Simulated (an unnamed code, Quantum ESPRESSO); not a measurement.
# NaHO (R3m): zone-centre phonons, part 2 of 3

Which modes does NaHO (R3m) have at the zone centre?

Quantum ESPRESSO 7.5; DFT LDA, scalar-relativistic, plane waves, GBRV ultrasoft pseudopotentials.

So far. Step 2 (A probe with smearing): A gap of 3.1 eV opens on this mesh, so the crystal is taken as an insulator; the start stands at -3.7 GPa. Step 4 (Ground state): The cell stands at 0.070 GPa, close enough for phonons. The relaxed cell has a = 3.661, c = 7.155 Å (conventional setting).

## (5) Zone-centre response

At q = 0 one unit cell holds all displacements; symmetry groups them into irreducible representations that are solved one by one. The response to a field gives ε∞ and the Born charges, which polar modes need.

ph.in reads:

```
phonons
&inputph
   prefix = 'x'
   outdir = './tmp'
   fildyn = 'g.dyn'
   tr2_ph = 1.0d-18
   epsil = .true.
/
0.000000000 0.000000000 0.000000000
```

On the command line:

```bash
> OMP_NUM_THREADS=1 mpirun -n 4 ph.x -nk 4 -in ph.in > ph.out
```

The log of the run:

```text
[banners, grids, parts of the stress and lines that vanish by symmetry left out]
[banner, memory and clock lines left out]
Program PHONON v.7.5

     ./tmp/x.save/

     IMPORTANT: XC functional enforced from input :
     Exchange-correlation= PZ
                           (   1   1   0   0   0   0   0)
     Any further DFT definition will be discarded
     Please, verify this is what you really want

     G-vector sticks info

     Check: negative core charge=   -0.000003
     Reading collected, re-writing distributed wavefunctions in ./tmp/

     Number and degeneracy of irreps per q-point
       N         xq(1)         xq(2)         xq(3)   N irreps
       1   0.000000000   0.000000000   0.000000000       6
        1   1   1   2   2   2

     Calculation of q =    0.0000000   0.0000000   0.0000000

     phonons

     bravais-lattice index     =            0
     lattice parameter (alat)  =       6.0220  a.u.
     unit-cell volume          =     186.7793 (a.u.)^3
     number of atoms/cell      =            3
     number of atomic types    =            3
     kinetic-energy cut-off    =      45.0000  Ry
     charge density cut-off    =     270.0000  Ry
     convergence threshold     =      1.0E-18
     beta                      =       0.7000
     number of iterations used =            4
     Exchange-correlation= PZ
                           (   1   1   0   0   0   0   0)

     celldm(1)=    6.02196  celldm(2)=    0.00000  celldm(3)=    0.00000
     celldm(4)=    0.00000  celldm(5)=    0.00000  celldm(6)=    0.00000

     crystal axes: (cart. coord. in units of alat)
               a(1) = (  0.5744  0.3316  0.7484 )
               a(2) = ( -0.5744  0.3316  0.7484 )
               a(3) = (  0.0000 -0.6632  0.7484 )

     reciprocal axes: (cart. coord. in units 2 pi/alat)
               b(1) = (  0.8705  0.5026  0.4454 )
               b(2) = ( -0.8705  0.5026  0.4454 )
               b(3) = (  0.0000 -1.0052  0.4454 )

     Atoms inside the unit cell:

     Cartesian axes

     site n.  atom      mass           positions (alat units)
        1  Na     22.9898   tau(    1) = (   -0.00000   -0.00000    0.02390  )
        2  H       1.0080   tau(    2) = (   -0.00000   -0.00000    1.39237  )
        3  O      15.9990   tau(    3) = (   -0.00000   -0.00000    1.08318  )

     Computing dynamical matrix for
                    q = (   0.0000000   0.0000000   0.0000000 )

      7 Sym.Ops. (with q -> -q+G )

     G cutoff =  248.0159  (  13991 G-vectors)     FFT grid: ( 32, 32, 32)
     G cutoff =  165.3439  (   7651 G-vectors)  smooth grid: ( 25, 25, 25)
     number of k points=    32
                       cart. coord. in units 2pi/alat
        k(    1) = (   0.0000000   0.0000000   0.0000000), wk =   0.0092593
        k(    2) = (   0.0000000  -0.1675327   0.0742301), wk =   0.0555556
        k(    3) = (   0.0000000  -0.3350653   0.1484601), wk =   0.0555556
        [... further k-points left out ...]

     PseudoPot. # 1 for Na read from file:
     ./pseudo/Na.upf
     Pseudo is Ultrasoft, Zval =  9.0
     Using radial grid of  819 points,  5 beta functions with:
                l(1) =   0
                l(2) =   0
                l(3) =   1
                l(4) =   1
                l(5) =   2
     Q(r) pseudized with  8 coefficients,  rinner =    1.250   1.250   1.250
                                                       1.250   1.250

     PseudoPot. # 2 for H  read from file:
     ./pseudo/H.upf
     Pseudo is Ultrasoft, Zval =  1.0
     Using radial grid of  615 points,  2 beta functions with:
                l(1) =   0
                l(2) =   0
     Q(r) pseudized with  8 coefficients,  rinner =    0.700

     PseudoPot. # 3 for O  read from file:
     ./pseudo/O.upf
     Pseudo is Ultrasoft + core correction, Zval =  6.0
     Using radial grid of  737 points,  5 beta functions with:
                l(1) =   0
                l(2) =   0
                l(3) =   1
                l(4) =   1
                l(5) =   2
     Q(r) pseudized with  8 coefficients,  rinner =    0.900   0.900   0.900
                                                       0.900   0.900

     Mode symmetry, C_3v (3m)   point group:

     Electric field:
     Dielectric constant
     Born effective charges as d Force / d E

     Atomic displacements:
     There are    6 irreducible representations

     Representation     1      1 modes -  To be done

     Representation     2      1 modes -  To be done

     Representation     3      1 modes -  To be done

     Representation     4      2 modes -  To be done

     Representation     5      2 modes -  To be done

     Representation     6      2 modes -  To be done

     Alpha used in Ewald sum =   2.7000

     Electric Fields Calculation

      thresh= 1.000E-02 alpha_mix =  0.700 |ddv_scf|^2 =  7.195E-08

      thresh= 2.682E-05 alpha_mix =  0.700 |ddv_scf|^2 =  4.274E-08

      thresh= 2.067E-05 alpha_mix =  0.700 |ddv_scf|^2 =  4.516E-09

      thresh= 6.720E-06 alpha_mix =  0.700 |ddv_scf|^2 =  1.327E-11

      thresh= 3.643E-07 alpha_mix =  0.700 |ddv_scf|^2 =  4.540E-13

      thresh= 6.738E-08 alpha_mix =  0.700 |ddv_scf|^2 =  2.181E-14

      thresh= 1.477E-08 alpha_mix =  0.700 |ddv_scf|^2 =  9.778E-16

      thresh= 3.127E-09 alpha_mix =  0.700 |ddv_scf|^2 =  1.232E-17

      thresh= 3.510E-10 alpha_mix =  0.700 |ddv_scf|^2 =  1.554E-18

      thresh= 1.247E-10 alpha_mix =  0.700 |ddv_scf|^2 =  7.026E-20

     End of electric fields calculation

          Dielectric constant in cartesian axis

          (       2.601073317      -0.000000000      -0.000000000 )
          (      -0.000000000       2.601073316      -0.000000000 )
          (      -0.000000000      -0.000000000       2.491772066 )

          Effective charges (d Force / dE) in cartesian axis without acoustic sum rule applied (asr)

           atom    1  Na    Mean Z*:        1.00264
      Ex  (        1.00280        0.00000       -0.00000 )
      Ey  (       -0.00000        1.00280        0.00000 )
      Ez  (       -0.00000        0.00000        1.00233 )
           atom    2  H     Mean Z*:        0.33619
      Ex  (        0.39495       -0.00000        0.00000 )
      Ey  (        0.00000        0.39495        0.00000 )
      Ez  (        0.00000        0.00000        0.21866 )
           atom    3  O     Mean Z*:       -1.33543
      Ex  (       -1.39341        0.00000        0.00000 )
      Ey  (       -0.00000       -1.39341        0.00000 )
      Ez  (        0.00000        0.00000       -1.21947 )

          Effective charges Sum: Mean:        0.00340
              0.00433       -0.00000       -0.00000
              0.00000        0.00433        0.00000
              0.00000        0.00000        0.00152

          Effective charges (d Force / dE) in cartesian axis with asr applied:
           atom    1  Na    Mean Z*:        1.00151
      E*x (        1.00135        0.00000       -0.00000 )
      E*y (        0.00000        1.00135        0.00000 )
      E*z (       -0.00000        0.00000        1.00182 )
           atom    2  H     Mean Z*:        0.33505
      E*x (        0.39350       -0.00000       -0.00000 )
      E*y (        0.00000        0.39350       -0.00000 )
      E*z (        0.00000       -0.00000        0.21815 )
           atom    3  O     Mean Z*:       -1.33656
      E*x (       -1.39486        0.00000        0.00000 )
      E*y (       -0.00000       -1.39486        0.00000 )
      E*z (        0.00000        0.00000       -1.21998 )

     Representation #   1 mode #   1

     Self-consistent Calculation

      thresh= 1.000E-02 alpha_mix =  0.700 |ddv_scf|^2 =  1.280E-05

      thresh= 3.578E-04 alpha_mix =  0.700 |ddv_scf|^2 =  2.227E-07

      thresh= 4.719E-05 alpha_mix =  0.700 |ddv_scf|^2 =  1.545E-07

      thresh= 3.931E-05 alpha_mix =  0.700 |ddv_scf|^2 =  3.085E-10

[...]
End of self-consistent calculation

     Convergence has been achieved

     Representation #   2 mode #   2

     Self-consistent Calculation

[...]
End of self-consistent calculation

     Convergence has been achieved

     Representation #   3 mode #   3

     Self-consistent Calculation

[...]
End of self-consistent calculation

     Convergence has been achieved

     Representation #   4 modes #   4   5

     Self-consistent Calculation

[...]
End of self-consistent calculation

     Convergence has been achieved

     Representation #   5 modes #   6   7

     Self-consistent Calculation

[...]
End of self-consistent calculation

     Convergence has been achieved

     Representation #   6 modes #   8   9

     Self-consistent Calculation

[...]
thresh= 2.938E-04 alpha_mix =  0.700 |ddv_scf|^2 =  1.078E-07

      thresh= 3.283E-05 alpha_mix =  0.700 |ddv_scf|^2 =  3.083E-10

      thresh= 1.756E-06 alpha_mix =  0.700 |ddv_scf|^2 =  1.380E-11

      thresh= 3.715E-07 alpha_mix =  0.700 |ddv_scf|^2 =  1.017E-13

      thresh= 3.189E-08 alpha_mix =  0.700 |ddv_scf|^2 =  2.053E-16

      thresh= 1.433E-09 alpha_mix =  0.700 |ddv_scf|^2 =  1.268E-17

      thresh= 3.560E-10 alpha_mix =  0.700 |ddv_scf|^2 =  6.669E-21

     End of self-consistent calculation

     Convergence has been achieved

     Number of q in the star =    1
     List of q in the star:
          1   0.000000000   0.000000000   0.000000000

          Dielectric constant in cartesian axis

          (       2.601073317      -0.000000000      -0.000000000 )
          (      -0.000000000       2.601073316      -0.000000000 )
          (      -0.000000000      -0.000000000       2.491772066 )

          Effective charges (d Force / dE) in cartesian axis without acoustic sum rule applied (asr)

           atom    1  Na    Mean Z*:        1.00264
      Ex  (        1.00280        0.00000       -0.00000 )
      Ey  (       -0.00000        1.00280        0.00000 )
      Ez  (       -0.00000        0.00000        1.00233 )
           atom    2  H     Mean Z*:        0.33619
      Ex  (        0.39495       -0.00000        0.00000 )
      Ey  (        0.00000        0.39495        0.00000 )
      Ez  (        0.00000        0.00000        0.21866 )
           atom    3  O     Mean Z*:       -1.33543
      Ex  (       -1.39341        0.00000        0.00000 )
      Ey  (       -0.00000       -1.39341        0.00000 )
      Ez  (        0.00000        0.00000       -1.21947 )

          Effective charges Sum: Mean:        0.00340
              0.00433       -0.00000       -0.00000
              0.00000        0.00433        0.00000
              0.00000        0.00000        0.00152

          Effective charges (d Force / dE) in cartesian axis with asr applied:
           atom    1  Na    Mean Z*:        1.00151
      E*x (        1.00135        0.00000       -0.00000 )
      E*y (        0.00000        1.00135        0.00000 )
      E*z (       -0.00000        0.00000        1.00182 )
           atom    2  H     Mean Z*:        0.33505
      E*x (        0.39350       -0.00000       -0.00000 )
      E*y (        0.00000        0.39350       -0.00000 )
      E*z (        0.00000       -0.00000        0.21815 )
           atom    3  O     Mean Z*:       -1.33656
      E*x (       -1.39486        0.00000        0.00000 )
      E*y (       -0.00000       -1.39486        0.00000 )
      E*z (        0.00000        0.00000       -1.21998 )

     Diagonalizing the dynamical matrix

     q = (    0.000000000   0.000000000   0.000000000 )

 **************************************************************************
     freq (    1) =      -0.427698 [THz] =     -14.266466 [cm-1]
     freq (    2) =      -0.427698 [THz] =     -14.266466 [cm-1]
     freq (    3) =      -0.192034 [THz] =      -6.405577 [cm-1]
     freq (    4) =       5.105696 [THz] =     170.307680 [cm-1]
     freq (    5) =       7.246641 [THz] =     241.721918 [cm-1]
     freq (    6) =       7.246641 [THz] =     241.721918 [cm-1]
     freq (    7) =      22.711619 [THz] =     757.578070 [cm-1]
     freq (    8) =      22.711619 [THz] =     757.578070 [cm-1]
     freq (    9) =     111.093458 [THz] =    3705.678878 [cm-1]
 **************************************************************************

     Mode symmetry, C_3v (3m)   point group:

     freq (   1-   2) =        -14.3  [cm-1]   --> E    L_3        I+R
     freq (   3-   3) =         -6.4  [cm-1]   --> A_1  L_1        I+R
     freq (   4-   4) =        170.3  [cm-1]   --> A_1  L_1        I+R
     freq (   5-   6) =        241.7  [cm-1]   --> E    L_3        I+R
     freq (   7-   8) =        757.6  [cm-1]   --> E    L_3        I+R
     freq (   9-   9) =       3705.7  [cm-1]   --> A_1  L_1        I+R
```

Hardware: 4 MPI ranks of Arm Neoverse V2, shared host.

This step gave:

```yaml
miss_of_the_charge_sum_rule: 0.004340 e
largest_acoustic_frequency_at_the_zone_centre_before_the_sum_rule: -14.27 cm⁻¹
highest_optical_zone_centre_mode_no_lo_to_term: 3706 cm⁻¹
lowest_optical_zone_centre_mode: 170.3 cm⁻¹
mean_high_frequency_dielectric_constant: 2.565
largest_born_charge_in_size_third_of_the_trace: 1.335 e
```

Born charge (rows field, columns displacement), before the sum rule (e), principal values of the symmetric part by kind of site:

| atom | atoms with these values | low | middle | high | mean |
| --- | --- | --- | --- | --- | --- |
| Na1 | 1 | 1.00 | 1.00 | 1.00 | 1.00 |
| H2 | 1 | 0.22 | 0.40 | 0.40 | 0.34 |
| O3 | 1 | -1.39 | -1.39 | -1.22 | -1.34 |

In full for O3:

```
-1.39  0.00  0.00
 0.00 -1.39  0.00
 0.00  0.00 -1.22
```

High-frequency dielectric tensor:

```
2.60 0.00 0.00
0.00 2.60 0.00
0.00 0.00 2.49
```

The acoustic modes at Γ come out as far as 14.3 cm⁻¹ from zero, where they should vanish, a sizeable error of basis and grid; the Born charges miss their sum rule by 0.0043 e, which is good.

## (6) Zone-centre analysis

A rigid shift of the crystal must cost nothing, but grids and finite bases break this; the acoustic sum rule is imposed before the matrix is diagonalised again. With Born charges the intensities follow, and the static dielectric tensor.

dynmat.in reads:

```
&input
   fildyn = 'g.dyn'
   asr = 'simple'
   fileig = 'dynmat.eig'
   lperm = .true.
/
```

On the command line:

```bash
> dynmat.x -in dynmat.in > dynmat.out
```

The log of the run:

```text
[banner, memory and clock lines left out]
Program DYNMAT v.7.5

     Reading Dynamical Matrix from file g.dyn
     ...Force constants read
     ...epsilon and Z* read
     A direction for q was not specified:TO-LO splitting will be absent

     Polarizability (A^3 units)
     multiply by 0.657226 for Clausius-Mossotti correction
         3.526416   -0.000000   -0.000000
        -0.000000    3.526416   -0.000000
        -0.000000   -0.000000    3.285676

     IR activities are in (D/A)^2/amu units

# mode   [cm-1]    [THz]      IR
    1     -0.00   -0.0000    0.0000
    2      0.00    0.0000    0.0000
    3      0.00    0.0000    0.0000
    4    170.51    5.1117    2.3654
    5    242.19    7.2606    4.4644
    6    242.19    7.2606    4.4644
    7    757.94   22.7225    2.8916
    8    757.94   22.7225    2.8916
    9   3705.64  111.0922    1.8773

Electronic dielectric permittivity tensor (relative, adimensional)
         2.601073   -0.000000   -0.000000
        -0.000000    2.601073   -0.000000
        -0.000000   -0.000000    2.491772

 ... with zone-center polar mode contributions
         8.854142    0.000000   -0.000000
         0.000000    8.854142    0.000000
        -0.000000    0.000000    8.771759

[end of the log left out, with the tail of the file of modes that dynmat.x writes under the same name]
```

This step gave:

* lowest optical zone-centre mode: 170.5 cm⁻¹
* mean static dielectric constant: 8.827

Unit eigenvectors of the mass-weighted matrix after the sum rule; no LO-TO term. Modes at Γ, with each element's share of the kinetic energy:

```csv
mode,frequency (cm⁻¹),symmetry,Na %,H %,O %
1,0.0,acoustic,57,3,40
2,0.0,acoustic,57,3,40
3,0.0,acoustic,57,3,40
4,170.5,A1,43,3,54
5,242.2,E,39,1,60
6,242.2,E,39,1,60
7,757.9,E,3,96,0
8,757.9,E,3,96,0
9,3705.6,A1,0,94,6
```

Displacements in mode 4 (170.5 cm⁻¹), the largest set to 1:
```
Na1  0.00  0.00 -0.74
H2   0.00  0.00  1.00
O3   0.00  0.00  1.00
```

Displacements in mode 6 (242.2 cm⁻¹), the largest set to 1:
```
Na1  0.00 -0.67  0.00
H2   0.00 -0.52  0.00
O3   0.00  1.00  0.00
```

Degenerate modes summed, no LO-TO term. Infrared lines, with heights relative to the strongest:

| position (cm⁻¹) | lines merged | label | IR intensity, relative |
| --- | --- | --- | --- |
| 171 | 1 | A1 | 26 |
| 242 | 2 | E | 100 |
| 758 | 2 | E | 65 |
| 3706 | 1 | A1 | 21 |

Static dielectric tensor (ions relaxed, fixed cell):

```
8.85 0.00 0.00
0.00 8.85 0.00
0.00 0.00 8.77
```

The rule also moves an optical mode by 0.5 cm⁻¹.

## (7) Sum rules set otherwise: a sum rule for molecules or wires on a crystal

This rule also removes rotations, which suits wires and not a crystal; it is tried to see the harm.

dynmat.in reads:

```
&input
   fildyn = 'g.dyn'
   asr = 'one-dim'
   fileig = 'dynmat.eig'
   lperm = .true.
/
```

On the command line:

```bash
> dynmat.x -in dynmat.in > dynmat.out
```

The log of the run:

```text
[banner, memory and clock lines left out]
Program DYNMAT v.7.5

     Reading Dynamical Matrix from file g.dyn
     ...Force constants read
     ...epsilon and Z* read
asr rotation axis in 1D system=    3
     Acoustic Sum Rule: || Z*(ASR) - Z*(orig)|| =    3.646590E-03
     Acoustic Sum Rule: ||dyn(ASR) - dyn(orig)||=    4.205120E-04
     A direction for q was not specified:TO-LO splitting will be absent

     Polarizability (A^3 units)
     multiply by 0.657226 for Clausius-Mossotti correction
         3.526416   -0.000000   -0.000000
        -0.000000    3.526416   -0.000000
        -0.000000   -0.000000    3.285676

     IR activities are in (D/A)^2/amu units

# mode   [cm-1]    [THz]      IR
    1     -0.00   -0.0000    0.0000
    2      0.00    0.0000    0.0000
    3      0.00    0.0000    0.0000
    4    170.55    5.1128    2.3654
    5    241.70    7.2460    4.4671
    6    241.70    7.2460    4.4671
    7    757.23   22.7011    2.8889
    8    757.23   22.7011    2.8889
    9   3705.62  111.0916    1.8773

Electronic dielectric permittivity tensor (relative, adimensional)
         2.601073   -0.000000   -0.000000
        -0.000000    2.601073   -0.000000
        -0.000000   -0.000000    2.491772

 ... with zone-center polar mode contributions
         8.881709    0.000000   -0.000000
         0.000000    8.881709    0.000000
        -0.000000    0.000000    8.769193

[end of the log left out, with the tail of the file of modes that dynmat.x writes under the same name]
```

The program raised no error, yet the settings are not those of a careful run.

The fault: a sum rule for molecules or wires on a crystal; here no optical mode moves by more than 0.8 cm⁻¹.

Zone-centre frequencies as printed; negative means imaginary. Modes:

```
mode  frequency (cm⁻¹)
   1                 0
   2                 0
   3                 0
   4             170.6
   5             241.7
   6             241.7
   7             757.2
   8             757.2
   9              3706
```

## (8) Sum rules set otherwise (asr no)

Without the rule the raw error of the acoustic modes shows.

dynmat.in reads:

```
&input
   fildyn = 'g.dyn'
   asr = 'no'
   fileig = 'dynmat.eig'
   lperm = .true.
/
```

On the command line:

```bash
> dynmat.x -in dynmat.in > dynmat.out
```

The log of the run:

```text
[banner, memory and clock lines left out]
Program DYNMAT v.7.5

     Reading Dynamical Matrix from file g.dyn
     ...Force constants read
     ...epsilon and Z* read
     A direction for q was not specified:TO-LO splitting will be absent

     Polarizability (A^3 units)
     multiply by 0.657226 for Clausius-Mossotti correction
         3.526416   -0.000000   -0.000000
        -0.000000    3.526416   -0.000000
        -0.000000   -0.000000    3.285676

     IR activities are in (D/A)^2/amu units

# mode   [cm-1]    [THz]      IR
    1    -14.27   -0.4277    0.0000
    2    -14.27   -0.4277    0.0000
    3     -6.41   -0.1920    0.0000
    4    170.31    5.1057    2.3637
    5    241.72    7.2466    4.4661
    6    241.72    7.2466    4.4661
    7    757.58   22.7116    2.9130
    8    757.58   22.7116    2.9130
    9   3705.68  111.0935    1.8834

Electronic dielectric permittivity tensor (relative, adimensional)
         2.601073   -0.000000   -0.000000
        -0.000000    2.601073   -0.000000
        -0.000000   -0.000000    2.491772

 ... with zone-center polar mode contributions
         8.882223   -0.000000    0.000000
        -0.000000    8.882223   -0.000000
         0.000000   -0.000000    8.782001

[end of the log left out, with the tail of the file of modes that dynmat.x writes under the same name]
```

Numbers from this step:

```
lowest optical zone-centre mode : 170.3 cm⁻¹
mean static dielectric constant : 8.849
```

Zone-centre frequencies as printed; negative means imaginary. Modes:

```csv
mode,frequency (cm⁻¹)
1,-14.27
2,-14.27
3,-6.41
4,170.3
5,241.7
6,241.7
7,757.6
8,757.6
9,3706
```

Against the first rule no mode moves by more than 14.3 cm⁻¹.

(Part 2 of 3 ends here.)

[Host names and launcher messages were left out of these logs when they were recorded.]

[Logs are printed without paths, hosts, clocks, repeated set-up lines and the standing remarks that a program may print on its own settings, such as how far it seeks lower states.]

[Hosts, paths, dates, database ids (printed as entryN), source tags and the programs' standing remarks are cut or masked in the printed files.]
